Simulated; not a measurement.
**Charge state 0 of V_Ga in GaN (P6_3mc)**

One charge state (0) of a vacancy in GaN (P6_3mc), run in a cell of 72 host atoms with 1 Ga taken out.

Calculated with an electronic-structure code; plane-wave PAW DFT, r2SCAN; relaxation and single points of a defect supercell.

## 1. The structure

The cell holds 71 atoms: 35 Ga and 36 N. Cell: a = 9.550 Å, b = 9.550 Å, c = 10.368 Å, α = 90.0°, β = 90.0°, γ = 120.0°. It derives from GaN (space group P6_3mc). Nearest the centre at fractional (0.444, 0.556, 0.500): N11 at 1.95 Å, N42 at 1.95 Å, N34 at 1.95 Å, N39 at 1.95 Å, Ga44 at 3.18 Å, Ga13 at 3.18 Å, Ga36 at 3.18 Å, Ga9 at 3.18 Å.

As a file:

```xyz
71
Lattice="9.5498 0.0000 0.0000 -4.7749 8.2704 0.0000 0.0000 0.0000 10.3677" Properties=species:S:1:pos:R:3 pbc="T T T"
Ga    1.5916    0.9189    2.5873
Ga    0.0000    1.8379    5.1792
N     1.5916    0.9189    4.5405
N     0.0000    1.8379    1.9486
Ga    1.5916    0.9189    7.7711
Ga    0.0000    1.8379   10.3630
N     1.5916    0.9189    9.7243
N     0.0000    1.8379    7.1324
Ga    0.0000    3.6757    2.5873
Ga   -1.5916    4.5947    5.1792
N     0.0000    3.6757    4.5405
N    -1.5916    4.5947    1.9486
Ga    0.0000    3.6757    7.7711
Ga   -1.5916    4.5947   10.3630
N     0.0000    3.6757    9.7243
N    -1.5916    4.5947    7.1324
Ga   -1.5916    6.4325    2.5873
Ga   -3.1833    7.3515    5.1792
N    -1.5916    6.4325    4.5405
N    -3.1833    7.3515    1.9486
Ga   -1.5916    6.4325    7.7711
Ga   -3.1833    7.3515   10.3630
N    -1.5916    6.4325    9.7243
N    -3.1833    7.3515    7.1324
Ga    4.7749    0.9189    2.5873
Ga    3.1833    1.8379    5.1792
N     4.7749    0.9189    4.5405
N     3.1833    1.8379    1.9486
Ga    4.7749    0.9189    7.7711
Ga    3.1833    1.8379   10.3630
N     4.7749    0.9189    9.7243
N     3.1833    1.8379    7.1324
Ga    3.1833    3.6757    2.5873
N     3.1833    3.6757    4.5405
N     1.5916    4.5947    1.9486
Ga    3.1833    3.6757    7.7711
Ga    1.5916    4.5947   10.3630
N     3.1833    3.6757    9.7243
N     1.5916    4.5947    7.1324
Ga    1.5916    6.4325    2.5873
Ga    0.0000    7.3515    5.1792
N     1.5916    6.4325    4.5405
N     0.0000    7.3515    1.9486
Ga    1.5916    6.4325    7.7711
Ga    0.0000    7.3515   10.3630
N     1.5916    6.4325    9.7243
N     0.0000    7.3515    7.1324
Ga    7.9582    0.9189    2.5873
Ga    6.3665    1.8379    5.1792
N     7.9582    0.9189    4.5405
N     6.3665    1.8379    1.9486
Ga    7.9582    0.9189    7.7711
Ga    6.3665    1.8379   10.3630
N     7.9582    0.9189    9.7243
N     6.3665    1.8379    7.1324
Ga    6.3665    3.6757    2.5873
Ga    4.7749    4.5947    5.1792
N     6.3665    3.6757    4.5405
N     4.7749    4.5947    1.9486
Ga    6.3665    3.6757    7.7711
Ga    4.7749    4.5947   10.3630
N     6.3665    3.6757    9.7243
N     4.7749    4.5947    7.1324
Ga    4.7749    6.4325    2.5873
Ga    3.1833    7.3515    5.1792
N     4.7749    6.4325    4.5405
N     3.1833    7.3515    1.9486
Ga    4.7749    6.4325    7.7711
Ga    3.1833    7.3515   10.3630
N     4.7749    6.4325    9.7243
N     3.1833    7.3515    7.1324
```

Screening for the image-charge correction: ε∞ = (5.83, 5.83, 6.02), ε0 = (10.10, 10.10, 11.19), computed on the host (DFPT, PBEsol, on the r2SCAN cell), and a cell off the functional's own equilibrium shifts the ionic part.

The cell's shortest repeat is 9.5 Å.

Spin is on, and the cell's moment is fixed at 1 μB.

## 2. Relaxation, r2SCAN

Random displacements of about 0.05 Å break the site symmetry at the start, so that the relaxation can reach a distorted minimum if there is one. Forces are taken at one point at (¼, ¼, ¼). The electron count is odd, so at least one spin is unpaired; this run locks the moment at 1 μB.

File q0_M1.relax/input.yaml:

```yaml
crystal:
  lattice:
    - [3.18327254, 0.0, 0.0]
    - [-1.59163627, 2.75679489, 0.0]
    - [0.0, 0.0, 5.18383161]
  atoms:
    - { symbol: Ga, position: [0.66666667, 0.33333333, 0.49910624] }
    - { symbol: Ga, position: [0.33333333, 0.66666667, 0.99910624] }
    - { symbol: "N", position: [0.66666667, 0.33333333, 0.87589376] }
    - { symbol: "N", position: [0.33333333, 0.66666667, 0.37589376] }
  supercell: [3, 3, 2]
  defects: [{ vacancy: 33 }]
basis:
  ecutwfc: 500
  xc_grid: 2
hamiltonian:
  xc: r2scan
  pseudopotentials: { kind: paw, paw: { folder: soft_1 } }
kpoints:
  mp_grid: { grid: [1, 1, 1], shift: [0.25, 0.25, 0.25] }
magnetization:
  spin_polarized: true
  initial_magnetization: 1
  spin_locking: { lock_magnetization: hard }
scf:
  occupations: { method: fixed }
  max_iter: 100
output:
  forces: true
  charged_corrections: { epsilon: [5.83, 5.83, 6.02], static_epsilon: [10.1, 10.1, 11.19] }
relax:
  f_tol: 0.02
  max_steps: 80
  random_displacement: { amplitude: 0.05, seed: 3554 }
checkpoint:
  write: "../q0_M1.relax.run"
  compress: false
  write_wavefunctions: true
  write_every: 100000
```

Launch:

```sh
$ dft run input.yaml --threads 8 --pin off --max-ram 15073MiB --backend cpu --events-out ev --progress --plain --runs-dir out
```

Numbers of over 12 decimals in the logs are rounded to 6 here.

The program printed:

```text
[... repeated set-up lines and file paths are left out, and long positions are rounded to six places ...]
Warning: This run holds its total moment fixed (magnetization.spin_locking.lock_magnetization: hard) and mixes its density by anderson or broyden (scf.mixing.algorithm, typed or taken by auto). [...]
Engine: dft, aarch64-unknown-linux-gnu
Pseudopotentials: kind: paw
Pseudopotential: Ga, paw, valence charge 13, recommended cutoff 500 eV (meta_gga), soft_1/Ga.paw
Pseudopotential: N, paw, valence charge 5, recommended cutoff 500 eV (meta_gga), soft_1/N.paw
Functional definition: r2SCAN
  parameter k0 = 0.174
  parameter k1 = 0.065
  parameter a1 = 4.9479
  exchange = r2scan_x(k0 = k0, k1 = k1, a1 = a1)
  correlation = r2scan_c
Crystal: 71 atoms, lattice volume = 818.845 Å³
Basis set: ecut = 500 eV, 20899 PW (Γ), exchange–correlation on 144×144×160 points (8 copies of the dense FFT grid, shifted against one another)
Bands: 389, of which v1, the nominal top of the filled ones, is band 318 counted from 1 (317 counted from 0)
Symmetry: 1 space group operations
k-points: 1
Non-local potential: Ga, projectors of the file, l = 0: 2, l = 1: 2, l = 2: 3, l = 3: 1
Non-local potential: N, projectors of the file, l = 0: 2, l = 1: 2, l = 2: 1
PAW form: soft (Blöchl's): semilocal exchange-correlation on the pseudo side does not see the compensation charge
PAW frozen core: Ga, regenerated for the run's functional (the file was generated under x = pbe(κ = 0.804, μ = 0.219515), c = pbe(β = 0.066725))
PAW frozen core: N, regenerated for the run's functional (the file was generated under x = pbe(κ = 0.804, μ = 0.219515), c = pbe(β = 0.066725))
PAW one-centre angular grid: Ga, 590 points (default); XC on 160 Gauss nodes
PAW one-centre angular grid: N, 302 points (default); XC on 160 Gauss nodes
Initial density: superposition of atomic densities (chi_scale 0.1, normalization cell, long waves kept (reshape's long-wave potential 0.24 eV rms))
Starting moments: Σ|m| = 1 μB on 71 of 71 sites
Initial wavefunctions: pseudopotential atomic-orbital guess
Functional: x = r2scan, c = r2scan; τ floored in thin density (d = 2e-4 eV/Å³)
SCF iter   1: F=—  HF=-146567.023863 eV  |F-HF|=—  |Δ(HF+E_count)|=         —  Δρ=5.89e-2 (↑5.67e-2 ↓5.89e-2)  dr2=8.86e1  dr2_τ=2.45e0  dr2_m=2.52e-1  M=1.000 μB ∫|m|=1.069 μB  β_m=1.20  ethr=3.10e-3  ⟨swp⟩=4.0  Hψ=2035  notcnv=0  defer=132
preconditioner: auto → Resta (q_TF=auto, 2.615 Å⁻¹)  ε∞=4.4  [insulator: Δε(μ)=0.240 eV  Ē_g=17.787 eV  n_scr=236 (ndim 8)  ℏωp=32.7 eV  f_vac=0.000  ε∞_Penn≈4.4]
spin=Collinear: Resta preconditioning applied to the charge; magnetization (m = ρ↑ − ρ↓) channel mixes plain (no charge-response kernel on spin).
SCF iter   2: F=—  HF=-146553.508592 eV  |F-HF|=—  |Δ(HF+E_count)|=    1.35e1  Δρ=3.86e-2 (↑3.86e-2 ↓3.72e-2)  dr2=3.61e1  dr2_τ=2.57e-1  dr2_m=1.07e-1  M=1.000 μB ∫|m|=1.651 μB  β_m=1.20  ethr=3.10e-3  ⟨swp⟩=2.5  Hψ=1480  notcnv=0  defer=137  κ⁻¹=1.0e0(r=1)
SCF iter   3: F=—  HF=-146551.809442 eV  |F-HF|=—  |Δ(HF+E_count)|=    1.70e0  Δρ=2.55e-2 (↑2.55e-2 ↓2.41e-2)  dr2=1.49e1  dr2_τ=2.64e-1  dr2_m=1.16e-1  M=1.000 μB ∫|m|=1.999 μB  β_m=1.20  ethr=3.10e-3  ⟨swp⟩=2.0  Hψ=1347  notcnv=0  defer=139  κ⁻¹=5.4e-1(r=2)
SCF iter   4: F=—  HF=-146551.307486 eV  |F-HF|=—  |Δ(HF+E_count)|=   5.02e-1  Δρ=1.48e-2 (↑1.48e-2 ↓1.42e-2)  dr2=4.78e0  dr2_τ=4.04e-2  dr2_m=8.48e-2  M=1.000 μB ∫|m|=2.738 μB  β_m=1.20  ethr=2.35e-3  ⟨swp⟩=2.0  Hψ=813  notcnv=0  defer=136  κ⁻¹=2.6e-2(r=3)
SCF iter   5: F=—  HF=-146551.113738 eV  |F-HF|=—  |Δ(HF+E_count)|=   1.94e-1  Δρ=6.97e-3 (↑6.97e-3 ↓6.35e-3)  dr2=1.15e0  dr2_τ=9.07e-3  dr2_m=1.73e-2  M=1.000 μB ∫|m|=3.123 μB  β_m=1.20  ethr=7.53e-4  ⟨swp⟩=3.0  Hψ=1225  notcnv=0  defer=139  κ⁻¹=7.5e-3(r=4)
SCF iter   6: F=—  HF=-146551.143490 eV  |F-HF|=—  |Δ(HF+E_count)|=   2.98e-2  Δρ=4.23e-3 (↑2.92e-3 ↓4.23e-3)  dr2=3.35e-1  dr2_τ=4.19e-3  dr2_m=1.92e-2  M=1.000 μB ∫|m|=3.026 μB  β_m=1.20  ethr=1.81e-4  ⟨swp⟩=3.0  Hψ=1329  notcnv=0  defer=137  κ⁻¹=2.7e-3(r=5)
SCF iter   7: F=—  HF=-146551.205254 eV  |F-HF|=—  |Δ(HF+E_count)|=   6.18e-2  Δρ=2.88e-3 (↑1.93e-3 ↓2.88e-3)  dr2=1.95e-1  dr2_τ=1.36e-3  dr2_m=5.93e-3  M=1.000 μB ∫|m|=2.973 μB  β_m=1.20  ethr=5.28e-5  ⟨swp⟩=3.0  Hψ=1363  notcnv=0  defer=139  κ⁻¹=6.4e-4(r=6)
SCF iter   8: F=—  HF=-146551.233089 eV  |F-HF|=—  |Δ(HF+E_count)|=   2.78e-2  Δρ=1.55e-3 (↑1.55e-3 ↓1.35e-3)  dr2=6.91e-2  dr2_τ=5.40e-4  dr2_m=1.37e-3  M=1.000 μB ∫|m|=3.084 μB  β_m=1.20  ethr=3.07e-5  ⟨swp⟩=3.0  Hψ=1343  notcnv=0  defer=139  κ⁻¹=2.9e-4(r=7)
SCF iter   9: F=—  HF=-146551.251276 eV  |F-HF|=—  |Δ(HF+E_count)|=   1.82e-2  Δρ=9.49e-4 (↑9.21e-4 ↓9.49e-4)  dr2=2.72e-2  dr2_τ=1.66e-4  dr2_m=2.17e-4  M=1.000 μB ∫|m|=3.106 μB  β_m=1.20  ethr=1.09e-5  ⟨swp⟩=3.0  Hψ=1231  notcnv=0  defer=139  κ⁻¹=1.5e-4(r=8)
SCF iter  10: F=—  HF=-146551.263371 eV  |F-HF|=—  |Δ(HF+E_count)|=   1.21e-2  Δρ=5.80e-4 (↑4.11e-4 ↓5.80e-4)  dr2=8.71e-3  dr2_τ=6.83e-5  dr2_m=3.71e-4  M=1.000 μB ∫|m|=3.107 μB  β_m=1.20  ethr=4.29e-6  ⟨swp⟩=3.0  Hψ=1254  notcnv=0  defer=139  κ⁻¹=6.3e-5(r=8)
SCF iter  11: F=—  HF=-146551.265721 eV  |F-HF|=—  |Δ(HF+E_count)|=   2.35e-3  Δρ=5.37e-4 (↑3.30e-4 ↓5.37e-4)  dr2=9.03e-3  dr2_τ=7.12e-5  dr2_m=3.24e-4  M=1.000 μB ∫|m|=3.118 μB  β_m=1.20  ethr=1.37e-6  ⟨swp⟩=2.5  Hψ=1357  notcnv=0  defer=139  κ⁻¹=9.4e-5(r=8)
SCF iter  12: F=—  HF=-146551.265478 eV  |F-HF|=—  |Δ(HF+E_count)|=   2.43e-4  Δρ=3.86e-4 (↑3.22e-4 ↓3.86e-4)  dr2=5.30e-3  dr2_τ=3.36e-5  dr2_m=1.23e-4  M=1.000 μB ∫|m|=3.120 μB  β_m=1.20  ethr=1.37e-6  ⟨swp⟩=2.0  Hψ=1224  notcnv=0  defer=139  κ⁻¹=4.2e-5(r=8)
SCF iter  13: F=—  HF=-146551.265815 eV  |F-HF|=—  |Δ(HF+E_count)|=   3.37e-4  Δρ=4.19e-4 (↑1.48e-4 ↓4.19e-4)  dr2=2.46e-3  dr2_τ=3.98e-5  dr2_m=2.57e-4  M=1.000 μB ∫|m|=3.116 μB  β_m=1.20  ethr=8.35e-7  ⟨swp⟩=2.5  Hψ=1229  notcnv=0  defer=139  κ⁻¹=3.1e-5(r=8)
SCF iter  14: F=—  HF=-146551.265970 eV  |F-HF|=—  |Δ(HF+E_count)|=   1.55e-4  Δρ=1.82e-4 (↑7.60e-5 ↓1.82e-4)  dr2=5.01e-4  dr2_τ=5.70e-6  dr2_m=3.81e-5  M=1.000 μB ∫|m|=3.114 μB  β_m=1.20  ethr=3.87e-7  ⟨swp⟩=2.5  Hψ=1228  notcnv=0  defer=139  κ⁻¹=9.2e-5(r=8)
SCF iter  15: F=—  HF=-146551.266025 eV  |F-HF|=—  |Δ(HF+E_count)|=   5.45e-5  Δρ=1.12e-4 (↑5.08e-5 ↓1.12e-4)  dr2=2.20e-4  dr2_τ=2.31e-6  dr2_m=1.23e-5  M=1.000 μB ∫|m|=3.113 μB  β_m=1.20  ethr=7.89e-8  ⟨swp⟩=2.0  Hψ=1225  notcnv=0  defer=139  κ⁻¹=9.6e-5(r=8)
[...]
relax step  10: F+E_penalty+E_count = -146553.64755048 eV  Δ(F+E_penalty+E_count) = -6.163e-3 eV  max|allowed force component| = 3.637e-2 eV/Å  Δτ_max = 0.0213 Å  (11 SCF iters, accepted)
SCF iter   1: F=—  HF=-146553.646564 eV  |F-HF|=—  |Δ(HF+E_count)|=         —  Δρ=3.27e-4 (↑2.69e-4 ↓3.27e-4)  dr2=1.12e-3  dr2_τ=6.61e-4  dr2_m=1.22e-4  M=1.000 μB ∫|m|=3.106 μB  β_m=1.20  ethr=1.77e-6  ⟨swp⟩=4.0  Hψ=1755  notcnv=0  defer=139
SCF iter   2: F=—  HF=-146553.647638 eV  |F-HF|=—  |Δ(HF+E_count)|=   1.07e-3  Δρ=1.91e-4 (↑1.91e-4 ↓1.86e-4)  dr2=4.21e-4  dr2_τ=2.10e-6  dr2_m=2.76e-6  M=1.000 μB ∫|m|=3.107 μB  β_m=1.20  ethr=1.76e-7  ⟨swp⟩=2.0  Hψ=1486  notcnv=0  defer=135  κ⁻¹=1.0e0(r=1)
SCF iter   3: F=—  HF=-146553.647604 eV  |F-HF|=—  |Δ(HF+E_count)|=   3.43e-5  Δρ=1.19e-4 (↑1.17e-4 ↓1.19e-4)  dr2=1.62e-4  dr2_τ=7.25e-7  dr2_m=4.83e-7  M=1.000 μB ∫|m|=3.108 μB  β_m=1.20  ethr=6.62e-8  ⟨swp⟩=2.0  Hψ=1074  notcnv=0  defer=128  κ⁻¹=7.1e-2(r=2)
SCF iter   4: F=—  HF=-146553.647623 eV  |F-HF|=—  |Δ(HF+E_count)|=   1.92e-5  Δρ=4.06e-5 (↑4.06e-5 ↓3.93e-5)  dr2=2.50e-5  dr2_τ=2.84e-7  dr2_m=2.01e-7  M=1.000 μB ∫|m|=3.108 μB  β_m=1.20  ethr=2.55e-8  ⟨swp⟩=2.0  Hψ=1218  notcnv=0  defer=128  κ⁻¹=1.6e-2(r=3)
SCF iter   5: F=—  HF=-146553.648140 eV  |F-HF|=—  |Δ(HF+E_count)|=   5.17e-4  Δρ=1.59e-5 (↑1.52e-5 ↓1.59e-5)  dr2=6.50e-6  dr2_τ=4.92e-8  dr2_m=9.83e-8  M=1.000 μB ∫|m|=3.107 μB  β_m=1.20  ethr=3.94e-9  ⟨swp⟩=2.0  Hψ=1246  notcnv=0  defer=128  κ⁻¹=2.5e-3(r=4)
SCF iter   6: F=—  HF=-146553.648142 eV  |F-HF|=—  |Δ(HF+E_count)|=   2.15e-6  Δρ=1.04e-5 (↑1.00e-5 ↓1.04e-5)  dr2=2.87e-6  dr2_τ=1.54e-8  dr2_m=2.43e-8  M=1.000 μB ∫|m|=3.108 μB  β_m=1.20  ethr=1.02e-9  ⟨swp⟩=2.0  Hψ=1246  notcnv=0  defer=128  κ⁻¹=9.0e-4(r=5)
SCF iter   7: F=—  HF=-146553.648143 eV  |F-HF|=—  |Δ(HF+E_count)|=   7.37e-7  Δρ=5.05e-6 (↑4.94e-6 ↓5.05e-6)  dr2=6.87e-7  dr2_τ=4.73e-9  dr2_m=1.16e-8  M=1.000 μB ∫|m|=3.108 μB  β_m=1.20  ethr=4.51e-10  ⟨swp⟩=2.0  Hψ=1251  notcnv=0  defer=128  κ⁻¹=1.6e-4(r=6)
SCF iter   8: F=-146553.648143 eV  HF=-146553.648143 eV  |F-HF|=6.04e-8  |Δ(HF+E_count)|=   6.52e-9  Δρ=1.49e-6 (↑1.49e-6 ↓1.44e-6)  dr2=5.52e-8  dr2_τ=6.71e-10  dr2_m=1.38e-9  M=1.000 μB ∫|m|=3.108 μB  ethr=1.57e-11  ⟨swp⟩=2.0  Hψ=2699  notcnv=0
SCF 11 converged in 8 iterations: F = -146553.648143 eV  dr2 = 5.52e-8
relax step  11: F+E_penalty+E_count = -146553.64814299 eV  Δ(F+E_penalty+E_count) = -5.925e-4 eV  max|allowed force component| = 6.474e-3 eV/Å  Δτ_max = 0.0048 Å  (8 SCF iters, accepted)
NSCF: frozen V_eff on 1 k-points
the band table was solved once a step of the walk had ended and its energy, with any forces and stress, was formed, with the checks that follow a solve (2955 applications of the Hamiltonian). They found nothing against the state; [...]
iter 1 solved again at ethr=8.71e-12 eV; its pass at ethr=3.10e-3 eV (dr2=5.53e-8 eV) is discarded
SCF iter   1: F=—  HF=-146553.648143 eV  |F-HF|=—  |Δ(HF+E_count)|=         —  Δρ=1.48e-6 (↑1.48e-6 ↓1.44e-6)  dr2=5.52e-8  dr2_τ=6.71e-10  dr2_m=1.38e-9  M=1.000 μB ∫|m|=3.108 μB  β_m=1.20  ethr=8.71e-12  ⟨swp⟩=1.0  Hψ=2164  notcnv=0
SCF iter   2: F=-146553.648143 eV  HF=-146553.648143 eV  |F-HF|=3.97e-8  |Δ(HF+E_count)|=   3.81e-8  Δρ=9.83e-7 (↑9.83e-7 ↓9.57e-7)  dr2=2.60e-8  dr2_τ=1.97e-10  dr2_m=1.02e-10  M=1.000 μB ∫|m|=3.108 μB  ethr=8.69e-12  ⟨swp⟩=3.0  Hψ=1986  notcnv=0
SCF 12 converged in 2 iterations: F = -146553.648143 eV  dr2 = 2.60e-8
NSCF: frozen V_eff on 1 k-points
the band table was solved once a step of the walk had ended and its energy, with any forces and stress, was formed, with the checks that follow a solve (2232 applications of the Hamiltonian). They found nothing against the state; [...]
SCF converged after 2 iterations
Stability not checked: this state was not tested for a lower state beside it, because the mixer in use, unlike msr1, does not test its closes by its own steps (another_mixer; see scf.mixing.algorithm and scf.lower_state_search)
Magnetization: 1.0000 μB (318.0000 up, 317.0000 down)
Absolute magnetization: 3.1158 μB (∫|ρ↑−ρ↓|, with the PAW one-centre terms)
Spin contamination: 0.9825 ħ² per cell (⟨S²⟩ above its minimum at these occupations)
Per-site moments (μB) at R_I (Å): [(6.88311581126991e-5, 0.801110), (0.0014556, 0.792537), (-0.000319299, 0.797147), [... 68 left out ...]
Free energy (F): -146553.648143 eV
Harris-Foulkes:  -146553.648143 eV  (|F-HF|=3.97e-8)
Internal energy: -146553.648143 eV  (E = F + TS)
E sigma→0 (E₀):  -146553.648143 eV
Fermi energy:    9.255136 (↑ 9.115913, ↓ 9.255136) eV
--- Per-component energies (eV) ---
  E_band       = -723.660237
  E_kinetic    = 8537.113032
  E_local      = -51753.809978  (includes V_loc(G=0)·N_el)
  E_nonlocal   = -1817.901326
  E_hartree    = 32431.550782
  E_xc         = -4111.014028
  E_vxc        = -4979.810735  (∫ρ·V_xc dr)
  E_paw        = -75078.784361  (= ΣΔE_a)
  E_vpaw       = -15844.363226  (= ΣTr[D̂ρ^β])
  E_aug_tail   = 0.000862  (compensation charges beyond the density's cutoff)
  E_vtau       = 272.007235  (kinetic-family band-sum trace: ∫τ·v_τ [+ j·A + Jᵃ·Aᵃ] dr)
  E_ewald      = -54736.881506
  E_core_change = -23.921620  (= ΣΔE_core)
  E_smearing   = -0.000000  (= −TS)
  E_closure    = -0.000000  (closes the sum)
  Σ components = -146553.648143   (vs F -146553.648143, Δ=0.00e0)
--- Forces (eV/Å), atoms counted from 1 ---
  atom   1  Ga     0.00327860    -0.00225577     0.00124848
  atom   2  Ga     0.00186486    -0.00221263    -0.00449771
  [... 6 atoms left out ...]
  atom   9  Ga    -0.00019952     0.00109533     0.00061625
  [... 1 atom left out ...]
  atom  11  N     -0.00187675    -0.00022211     0.00182338
  [... 1 atom left out ...]
  atom  13  Ga     0.00044853    -0.00122527     0.00299487
  [... 19 atoms left out ...]
  atom  33  Ga     0.00171895     0.00148416    -0.00299968
  atom  34  N      0.00056919     0.00001257     0.00107415
  [... 1 atom left out ...]
  atom  36  Ga    -0.00198012    -0.00061893     0.00386525
  [... 2 atoms left out ...]
  atom  39  N      0.00045080    -0.00102749     0.00101820
  atom  40  Ga    -0.00033797    -0.00152902    -0.00244572
  [... 1 atom left out ...]
  atom  42  N     -0.00103107     0.00167462     0.00330869
  [... 1 atom left out ...]
  atom  44  Ga    -0.00048085     0.00249380     0.00057433
  [... 27 atoms left out ...]
  max |Σ_I F_I| component: 8.03e-3 eV/Å
--- Band table (eV) ---
  k-point 0 ↑: bands = ["-7.4939", "-7.3113", "-7.2513", "-7.1949", [... 381 left out ...] "18.2801", "18.3060", "18.3800", "18.4905"]
  k-point 0 ↓: bands = ["-7.4638", "-7.3186", "-7.2070", "-7.1678", [... 381 left out ...] "18.3128", "18.3381", "18.4117", "18.5176"]
--- Relaxed structure (11 steps of the walk, 9 accepted, 0 SCFs on fresh bases) ---
  F+E_penalty+E_count = -146553.64814299 eV   max|allowed force component| = 6.474e-3 eV/Å
  atoms:
    - { symbol: Ga, position: [0.222100, 0.111240, 0.249078] }
    - { symbol: Ga, position: [0.110278, 0.219387, 0.502494] }
    [... 6 atoms left out ...]
    - { symbol: Ga, position: [0.222999, 0.444844, 0.245604] }
    [... 1 atom left out ...]
    - { symbol: N, position: [0.195345, 0.432044, 0.430512] }
    [... 1 atom left out ...]
    - { symbol: Ga, position: [0.226553, 0.446906, 0.746350] }
    [... 19 atoms left out ...]
    - { symbol: Ga, position: [0.555247, 0.444432, 0.245134] }
    - { symbol: N, position: [0.568872, 0.430879, 0.430272] }
    [... 1 atom left out ...]
    - { symbol: Ga, position: [0.553070, 0.446821, 0.746101] }
    [... 2 atoms left out ...]
    - { symbol: N, position: [0.444209, 0.555783, 0.692318] }
    - { symbol: Ga, position: [0.554775, 0.776520, 0.245918] }
    [... 1 atom left out ...]
    - { symbol: N, position: [0.567406, 0.803782, 0.430733] }
    [... 1 atom left out ...]
    - { symbol: Ga, position: [0.552997, 0.773365, 0.746410] }
    [... 27 atoms left out ...]
```

The job ended after 7.6 min (8 threads of Arm Neoverse V2, shared host; peak memory 4.9 GiB; 59 min of CPU time).

The steps of the relaxation:

| step | energy less that of the first step (eV) | largest force component (eV/Å) |
| --- | --- | --- |
| 1 | 0.0000 | 1.8139 |
| 2 | -1.7777 | 1.1681 |
| 3 | -2.3303 | 0.2055 |
| 4 | -2.2916 | 0.3529 |
| 5 | -2.3491 | 0.0703 |
| 6 | -2.3523 | 0.1001 |
| 7 | -2.3580 | 0.1349 |
| 8 | -2.3753 | 0.1356 |
| 9 | -2.3606 | 0.2751 |
| 10 | -2.3815 | 0.0364 |
| 11 | -2.3821 | 0.0065 |

Relaxation steps 4, 9 were tried and not accepted.

The atoms that moved most (Å, from the sites as typed, ahead of the random displacement, the mean shift of all atoms taken out):

| atom | dx | dy | dz | length |
| --- | --- | --- | --- | --- |
| N34 | 0.196 | -0.113 | -0.076 | 0.239 |
| N11 | -0.193 | -0.104 | -0.074 | 0.231 |
| N42 | -0.006 | 0.214 | -0.072 | 0.226 |
| Ga10 | -0.015 | 0.033 | 0.037 | 0.052 |
| Ga57 | 0.014 | 0.031 | 0.036 | 0.049 |
| Ga41 | -0.033 | -0.005 | 0.036 | 0.049 |
| Ga13 | 0.034 | 0.019 | -0.030 | 0.049 |
| Ga26 | -0.018 | -0.028 | 0.036 | 0.049 |

The largest force component ends at 0.0065 eV/Å, within the tolerance of 0.02 eV/Å. The energy fell by 2.38 eV, counted from the randomly displaced start.

Neighbours of the ideal centre at the end:

| atom | distance (Å) |
| --- | --- |
| N39 | 1.999 |
| N42 | 2.173 |
| N11 | 2.181 |
| N34 | 2.182 |
| Ga36 | 3.125 |
| Ga13 | 3.130 |
| Ga44 | 3.130 |
| Ga57 | 3.193 |
| Ga26 | 3.196 |
| Ga65 | 3.196 |
| Ga41 | 3.199 |
| Ga2 | 3.201 |
| Ga40 | 3.202 |
| Ga10 | 3.203 |
| Ga9 | 3.207 |
| Ga33 | 3.213 |

(Part 1 of 2 ends here.)

[Logs are printed without paths, hosts, clocks, repeated set-up lines and the standing remarks that a program may print on its own settings, such as how far it seeks lower states.]

[Hosts, paths, dates, database ids (printed as entryN), source tags and the programs' standing remarks are cut or masked in the printed files.]

[A defect's name tells the site on which it was built; relaxed atoms can leave that site.]

[For some hosts the program warned that the k-mesh of the response run may be too coarse for force constants and the static dielectric constant; such warnings are not shown here.]
